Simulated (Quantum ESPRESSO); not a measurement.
# Energy-loss spectra of SnS2 (Berndtite-2T) at finite momentum

What would EELS show for SnS2 (Berndtite-2T) at finite q? The cell comes from an older database entry, whose edges can differ from later determinations, mostly by under a per cent.

Main program and level: Quantum ESPRESSO 7.5; DFT, PBE, plane waves with norm-conserving potentials (PseudoDojo), scalar-relativistic, Liouville-Lanczos linear response at finite momentum transfer.

The database entry behind the starting cell differs from later determinations by our own check (c about 0.5 % short), so it need not match the best structure at ambient conditions.

## (1) Starting point

The structure is trigonal, space group P-3m1 (No. 164). Conventional cell: a = 3.639 Å, b = 3.639 Å, c = 5.868 Å, α = 90.00°, β = 90.00°, γ = 120.00°. Nearest to Sn lie 6 S at 2.56 Å. Nearest to S lie 3 Sn at 2.56 Å. Farther neighbours and most contacts between anions are not listed.

## (2) Ground state

The self-consistent density comes first; it also tells whether there is a gap, which decides the occupations and the need for a Drude term.

This step: DFT, PBE, plane waves with norm-conserving potentials (PseudoDojo), scalar-relativistic, ground state (Quantum ESPRESSO 7.5).

Contents of scf.in:

```
&control
  calculation = 'scf'
  prefix = 'x'
  outdir = './tmp'
  pseudo_dir = './'
  verbosity = 'high'
/
&system
  ibrav = 0
  nat = 3
  ntyp = 2
  ecutwfc = 70
  occupations = 'smearing'
  smearing = 'fd'
  degauss = 0.003675
  nbnd = 17
/
&electrons
  conv_thr = 1e-09
  electron_maxstep = 100
/
ATOMIC_SPECIES
  Sn 1.0 Sn.upf
  S 1.0 S.upf
CELL_PARAMETERS angstrom
  3.639000000016 0.000000000000 0.000000000000
  -1.819500000008 3.151466444386 0.000000000000
  0.000000000000 0.000000000000 5.868000000000
ATOMIC_POSITIONS crystal
  Sn 0.000000000000 0.000000000000 0.000000000000
  S 0.666666666667 0.333333333333 0.750000000000
  S 0.333333333333 0.666666666667 0.250000000000
K_POINTS automatic
  7 7 4 0 0 0
```

Command:

```console
$ mpirun -n 4 pw.x -nk 4 -in scf.in
```

The log of the run:

```text
for quantum simulation of materials; please cite

     using ibrav=0 with symmetry is DISCOURAGED, use correct ibrav instead

     G-vector sticks info
     --------------------
     sticks:   dense  smooth     PW     G-vecs:    dense   smooth      PW
     Sum         913     913    253                35915    35915    5563

     Using Slab Decomposition

     bravais-lattice index     =            0
     lattice parameter (alat)  =       6.8767  a.u.
[...]
hartree contribution      =      56.51413106 Ry
     xc contribution           =     -56.91288823 Ry
     ewald contribution        =    -117.57268739 Ry

     convergence has been achieved in   9 iterations

     XML data file, charge density, pseudopotentials, collected wavefunctions

                                        0.00s GPU  (     269 calls)

=------------------------------------------------------------------------------=
   JOB DONE.
=------------------------------------------------------------------------------=
[key lines of the parts left out:]
!    total energy              =    -201.83740222 Ry
the Fermi energy is     7.5278 ev
```

Elapsed: 9.9 s, on 4 MPI ranks of Arm Neoverse V1, shared host; peak memory 0.08 GiB.

This step gave:

```
total energy           : -201.8 Ry
gap on the k-mesh      : 1.438 eV
direct gap on the mesh : 1.925 eV
```

There is a gap, 1.44 eV on this mesh (points off the mesh can give less).

## (3) Ground state with the final occupations

With the gap or the metal settled, the ground state is repeated with the fitting occupations, and the later steps take its density.

Changes to scf.in since step 2:

```diff
@@ -12,6 +12,3 @@
   ecutwfc = 70
-  occupations = 'smearing'
-  smearing = 'fd'
-  degauss = 0.003675
-  nbnd = 17
+  occupations = 'fixed'
 /
```

Command:

```console
$ mpirun -n 4 pw.x -nk 4 -in scf.in
```

The log of the run:

```text
[banner, memory and clock lines left out]

     using ibrav=0 with symmetry is DISCOURAGED, use correct ibrav instead

     G-vector sticks info

     bravais-lattice index     =            0
     lattice parameter (alat)  =       6.8767  a.u.
     unit-cell volume          =     454.1313 (a.u.)^3
     number of atoms/cell      =            3
     number of atomic types    =            2
     number of electrons       =        26.00
     number of Kohn-Sham states=           13
[...]
!    total energy              =    -201.83740222 Ry
     estimated scf accuracy    <          1.9E-11 Ry

     The total energy is the sum of the following terms:
     one-electron contribution =     -83.86590774 Ry
     hartree contribution      =      56.51407773 Ry
     xc contribution           =     -56.91288482 Ry
     ewald contribution        =    -117.57268739 Ry

     convergence has been achieved in  11 iterations

     XML data file, charge density, pseudopotentials, collected wavefunctions

                                        0.00s GPU  (     385 calls)
```

Wall time 10 s (4 MPI ranks); peak memory 0.08 GiB; 40 s of CPU time.

## (4) Loss function, TDDFT

The inverse dielectric function at finite momentum is what electrons and inelastic X-rays measure.

This step: DFT, PBE, plane waves with norm-conserving potentials (PseudoDojo), scalar-relativistic, Liouville-Lanczos linear response at finite momentum transfer (Quantum ESPRESSO 7.5).

Contents of eels.in:

```
&lr_input
  prefix = 'x'
  outdir = './tmp'
  restart = .false.
/
&lr_control
  calculator = 'lanczos'
  itermax = 300
  q1 = 0.17375
  q2 = 0.0
  q3 = 0.0
  approximation = 'TDDFT'
  pseudo_hermitian = .true.
/
```

Contents of spectrum.in:

```
&lr_input
  prefix = 'x'
  outdir = './tmp'
  eels = .true.
  itermax0 = 300
  itermax = 20000
  extrapolation = 'osc'
  epsil = 0.02205
  units = 1
  start = 0.0
  end = 40
  increment = 0.08
/
```

Command:

```console
$ mpirun -n 4 turbo_eels.x -nk 4 -in eels.in
$ turbo_spectrum.x -in spectrum.in
```

The log of the run:

```text
[banner, memory and clock lines left out]

     IMPORTANT: XC functional enforced from input :
     Exchange-correlation= PBE
                           (   1   4   3   4   0   0   0)
     Any further DFT definition will be discarded

     G-vector sticks info

     I. Timrov, N. Vast, R. Gebauer, and S. Baroni,
     Electron energy loss and inelastic x-ray scattering cross sections
     from time-dependent density-functional perturbation theory
     Phys. Rev. B 88, 064301 (2013); ibid. 91, 139901 (2015).

     I. Timrov, N. Vast, R. Gebauer, and S. Baroni,
     to time-dependent density-functional perturbation theory
     Comp. Phys. Commun. 196, 460 (2015).

     O. Motornyi, N. Vast, I. Timrov, O. Baseggio, S. Baroni, and A. Dal Corso
     Electron energy loss spectroscopy of bulk gold with ultrasoft
     pseudopotentials and the Liouville-Lanczos method
     Phys. Rev. B  102, 035156 (2020).

     Using the TDDFT approximation

     Transferred momentum: q = (   0.17375   0.00000   0.00000  ) in units 2*pi/a

     G-vector sticks info

     bravais-lattice index     =            0
     lattice parameter (alat)  =       6.8767  a.u.
     unit-cell volume          =     454.1313 (a.u.)^3
     number of atoms/cell      =            3
     number of atomic types    =            2
     number of electrons       =        26.00
     number of Kohn-Sham states=           13
     kinetic-energy cutoff     =      70.0000  Ry
     charge density cutoff     =     280.0000  Ry
     Exchange-correlation= PBE
                           (   1   4   3   4   0   0   0)

     celldm(1)=   6.876713  celldm(2)=   0.000000  celldm(3)=   0.000000
     celldm(4)=   0.000000  celldm(5)=   0.000000  celldm(6)=   0.000000

     crystal axes: (cart. coord. in units of alat)
               a(1) = (   1.000000   0.000000   0.000000 )
               a(2) = (  -0.500000   0.866025   0.000000 )
               a(3) = (   0.000000   0.000000   1.612531 )

     reciprocal axes: (cart. coord. in units 2 pi/alat)
               b(1) = (  1.000000  0.577350 -0.000000 )
               b(2) = (  0.000000  1.154701  0.000000 )
               b(3) = (  0.000000 -0.000000  0.620143 )

     ./Sn.upf
     Pseudo is Norm-conserving + core correction, Zval = 14.0
     Generated using ONCVPSP code by D. R. Hamann
     Using radial grid of 1628 points,  6 beta functions with:
                l(1) =   0
                l(2) =   0
                l(3) =   1
                l(4) =   1
                l(5) =   2
                l(6) =   2

     ./S.upf
     Pseudo is Norm-conserving + core correction, Zval =  6.0
     Generated using ONCVPSP code by D. R. Hamann
     Using radial grid of 1146 points,  6 beta functions with:
                l(1) =   0
                l(2) =   0
                l(3) =   1
                l(4) =   1
                l(5) =   2
                l(6) =   2

     atomic species   valence    mass     pseudopotential
     Sn               14.00     1.00000     Sn( 1.00)
     S                 6.00     1.00000     S ( 1.00)

     12 Sym. Ops., with inversion, found

   Cartesian axes

     site n.     atom                  positions (alat units)
         1        Sn     tau(   1) = (   0.0000000   0.0000000   0.0000000  )
         2        S      tau(   2) = (   0.5000000   0.2886751   1.2093982  )
         3        S      tau(   3) = (  -0.0000000   0.5773503   0.4031327  )

     number of k points=   210

     Number of k-points >= 100: set verbosity='high' to print them.

     Dense  grid:    35915 G-vectors     FFT dimensions: (  40,  40,  60)

     The potential is recalculated from file :

     Starting wfcs are   17 atomic wfcs

     Band Structure Calculation
     Davidson diagonalization with overlap

     ethr =  1.00E-11,  avg # of iterations = 16.0

     End of band structure calculation

     Number of k-points >= 100: set verbosity='high' to print the bands.

     highest occupied level (ev):     6.8079

     XML data file, pseudopotentials, collected wavefunctions

     bravais-lattice index     =            0
     lattice parameter (a_0)   =       6.8767  a.u.
     unit-cell volume          =     454.1313 (a.u.)^3
     number of atoms/cell      =            3
     number of atomic types    =            2
     kinetic-energy cut-off    =      70.0000  Ry
     charge density cut-off    =     280.0000  Ry
     Exchange-correlation= PBE
                           (   1   4   3   4   0   0   0)

     celldm(1)=    6.87671  celldm(2)=    0.00000  celldm(3)=    0.00000
     celldm(4)=    0.00000  celldm(5)=    0.00000  celldm(6)=    0.00000

     crystal axes: (cart. coord. in units of a_0)
               a(1) = (  1.0000  0.0000  0.0000 )
               a(2) = ( -0.5000  0.8660  0.0000 )
               a(3) = (  0.0000  0.0000  1.6125 )

     reciprocal axes: (cart. coord. in units 2 pi/a_0)
               b(1) = (  1.0000  0.5774 -0.0000 )
               b(2) = (  0.0000  1.1547  0.0000 )
               b(3) = (  0.0000 -0.0000  0.6201 )

     Atoms inside the unit cell:

   Cartesian axes

     site n.  atom      mass           positions (a_0 units)
        1     Sn      1.0000   tau( 1) = (    0.00000    0.00000    0.00000  )
        2     S       1.0000   tau( 2) = (    0.50000    0.28868    1.20940  )
        3     S       1.0000   tau( 3) = (   -0.00000    0.57735    0.40313  )

      2 Sym.Ops. (no q -> -q+G )

                                    s                        frac. trans.

      isym =  1     identity

 cryst.   s( 1) = (     1          0          0      )
                  (     0          1          0      )
                  (     0          0          1      )

 cart.    s( 1) = (  1.0000000 -0.0000000  0.0000000 )
                  (  0.0000000  1.0000000  0.0000000 )
                  (  0.0000000  0.0000000  1.0000000 )

 cryst.   s( 2) = (     1          0          0      )
                  (    -1         -1          0      )
                  (     0          0         -1      )

 cart.    s( 2) = (  1.0000000  0.0000000  0.0000000 )
                  (  0.0000000 -1.0000000  0.0000000 )
                  (  0.0000000  0.0000000 -1.0000000 )

     G cutoff =  335.3977  (  35915 G-vectors)     FFT grid: ( 40, 40, 60)
     number of k points=   210
                       cart. coord. in units 2pi/a_0
        k(    1) = (   0.0000000   0.0000000   0.0000000), wk =   0.0102041
        k(    2) = (   0.1737500   0.0000000   0.0000000), wk =   0.0000000
        k(    3) = (   0.0000000   0.0000000   0.1550358), wk =   0.0204082
        k(    4) = (   0.1737500   0.0000000   0.1550358), wk =   0.0000000
        k(    5) = (   0.0000000   0.0000000  -0.3100716), wk =   0.0102041
        k(    6) = (   0.1737500   0.0000000  -0.3100716), wk =   0.0000000
        k(    7) = (   0.0000000   0.1649572   0.0000000), wk =   0.0204082
        k(    8) = (   0.1737500   0.1649572   0.0000000), wk =   0.0000000
        k(    9) = (   0.0000000   0.1649572   0.1550358), wk =   0.0204082
        k(   10) = (   0.1737500   0.1649572   0.1550358), wk =   0.0000000
        k(   11) = (   0.0000000   0.1649572  -0.3100716), wk =   0.0204082
        k(   12) = (   0.1737500   0.1649572  -0.3100716), wk =   0.0000000
        k(   13) = (   0.0000000   0.3299144   0.0000000), wk =   0.0204082
        k(   14) = (   0.1737500   0.3299144   0.0000000), wk =   0.0000000
        k(   15) = (   0.0000000   0.3299144   0.1550358), wk =   0.0204082
        k(   16) = (   0.1737500   0.3299144   0.1550358), wk =   0.0000000
[...]
k(  203) = (  -0.2857143   0.4948717  -0.1550358), wk =   0.0204082
        k(  204) = (  -0.1119643   0.4948717  -0.1550358), wk =   0.0000000
        k(  205) = (  -0.5714286  -0.0000000  -0.3100716), wk =   0.0102041
        k(  206) = (  -0.3976786  -0.0000000  -0.3100716), wk =   0.0000000
        k(  207) = (  -0.2857143  -0.4948717   0.3100716), wk =   0.0204082
        k(  208) = (  -0.1119643  -0.4948717   0.3100716), wk =   0.0000000
        k(  209) = (   0.5714286   0.0000000   0.3100716), wk =   0.0102041
        k(  210) = (   0.7451786   0.0000000   0.3100716), wk =   0.0000000

     ./Sn.upf
     Pseudo is Norm-conserving + core correction, Zval = 14.0
     Generated using ONCVPSP code by D. R. Hamann
     Using radial grid of 1628 points,  6 beta functions with:
                l(1) =   0
                l(2) =   0
                l(3) =   1
                l(4) =   1
                l(5) =   2
                l(6) =   2

     ./S.upf
     Pseudo is Norm-conserving + core correction, Zval =  6.0
     Generated using ONCVPSP code by D. R. Hamann
     Using radial grid of 1146 points,  6 beta functions with:
                l(1) =   0
                l(2) =   0
                l(3) =   1
                l(4) =   1
                l(5) =   2
                l(6) =   2

     LANCZOS LINEAR-RESPONSE SPECTRUM CALCULATION

     Using the pseudo-Hermitian Lanczos algorithm

     Number of Lanczos iterations =    300

     Lanczos iteration:      1
     alpha(00000001)=  0.000000
     beta (00000001)=  0.743450
     gamma(00000001)=  0.743450
     z1=       1  0.000000000000000E+00  0.000000000000000E+00

     Lanczos iteration:      2
     alpha(00000002)=  0.000000
     beta (00000002)= 12.091787
     gamma(00000002)= 12.091787
     z1=       1  0.614838608700055E-01  0.536175574602503E-18

     Lanczos iteration:      3
     alpha(00000003)=  0.000000
     beta (00000003)= 20.865005
     gamma(00000003)= 20.865005
     z1=       1  0.000000000000000E+00  0.000000000000000E+00

     Lanczos iteration:      4
     alpha(00000004)=  0.000000
     beta (00000004)= 24.305333
     gamma(00000004)= 24.305333
     z1=       1 -0.527810528076449E-01  0.114807103966753E-16

     Lanczos iteration:      5
     alpha(00000005)=  0.000000
     beta (00000005)= 29.483320
     gamma(00000005)= 29.483320
     z1=       1  0.000000000000000E+00  0.000000000000000E+00

     Lanczos iteration:      6
     alpha(00000006)=  0.000000
     beta (00000006)= 32.665378
     gamma(00000006)= 32.665378
     z1=       1  0.476394506758546E-01 -0.163269979159060E-16

     Lanczos iteration:      7
     alpha(00000007)=  0.000000
     beta (00000007)= 36.640856
     gamma(00000007)= 36.640856
     z1=       1  0.000000000000000E+00  0.000000000000000E+00

     Lanczos iteration:      8
     alpha(00000008)=  0.000000
     beta (00000008)= 38.225847
     gamma(00000008)= 38.225847
     z1=       1 -0.456641348099885E-01  0.186398231907856E-16

     Lanczos iteration:      9
     alpha(00000009)=  0.000000
     beta (00000009)= 38.112514
     gamma(00000009)= 38.112514
     z1=       1  0.000000000000000E+00  0.000000000000000E+00

     Lanczos iteration:     10
     alpha(00000010)=  0.000000
     beta (00000010)= 34.972057
     gamma(00000010)= 34.972057
     z1=       1  0.497647294461587E-01 -0.230886421483236E-16

[... 280 further cycles ...]
     Lanczos iteration:    291
     alpha(00000291)=  0.000000
     beta (00000291)= 35.462305
     gamma(00000291)= 35.462305
     z1=       1  0.000000000000000E+00  0.000000000000000E+00

     Lanczos iteration:    292
     alpha(00000292)=  0.000000
     beta (00000292)= 35.703943
     gamma(00000292)= 35.703943
     z1=       1 -0.558915617713784E-02  0.687981423781394E-17

     Lanczos iteration:    293
     alpha(00000293)=  0.000000
     beta (00000293)= 35.448103
     gamma(00000293)= 35.448103
     z1=       1  0.000000000000000E+00  0.000000000000000E+00

     Lanczos iteration:    294
     alpha(00000294)=  0.000000
     beta (00000294)= 35.811803
     gamma(00000294)= 35.811803
     z1=       1  0.553239349287911E-02 -0.576869085340055E-17

     Lanczos iteration:    295
     alpha(00000295)=  0.000000
     beta (00000295)= 35.445051
     gamma(00000295)= 35.445051
     z1=       1  0.000000000000000E+00  0.000000000000000E+00

     Lanczos iteration:    296
     alpha(00000296)=  0.000000
     beta (00000296)= 35.609361
     gamma(00000296)= 35.609361
     z1=       1 -0.550686580443479E-02  0.331614096680701E-17

     Lanczos iteration:    297
     alpha(00000297)=  0.000000
     beta (00000297)= 35.304284
     gamma(00000297)= 35.304284
     z1=       1  0.000000000000000E+00  0.000000000000000E+00

     Lanczos iteration:    298
     alpha(00000298)=  0.000000
     beta (00000298)= 35.638234
     gamma(00000298)= 35.638234
     z1=       1  0.545526336392239E-02 -0.334457721520194E-17

     Lanczos iteration:    299
     alpha(00000299)=  0.000000
     beta (00000299)= 35.470602
     gamma(00000299)= 35.470602
     z1=       1  0.000000000000000E+00  0.000000000000000E+00

     Lanczos iteration:    300
     alpha(00000300)=  0.000000
     beta (00000300)= 35.732521
     gamma(00000300)= 35.732521
     z1=       1 -0.541527636603709E-02 -0.639401095991289E-17
     End of Lanczos iterations

     Finished linear response calculation...

                                        0.00s GPU  (     150 calls)
                                        0.00s GPU  (    4050 calls)

     US routines

     EELS routines
                                        0.00s GPU  (     150 calls)
```

Wall time 6.6 min (4 MPI ranks); peak memory 0.34 GiB; 26 min of CPU time.

Read-outs, printed or worked out from the files:

- f-sum rule violated by: 47.38 %
- centre of weight of the strongest loss peak in the window: 18.46 eV

(Continued in part 2 of 2.)

[Machine, clock, banner and «Message from routine» lines are left out of the logs.]

[Logs are printed without paths, hosts, clocks, repeated set-up lines and the standing remarks that a program may print on its own settings, such as how far it seeks lower states.]

[Hosts, paths, dates, database ids (printed as entryN), source tags and the programs' standing remarks are cut or masked in the printed files.]
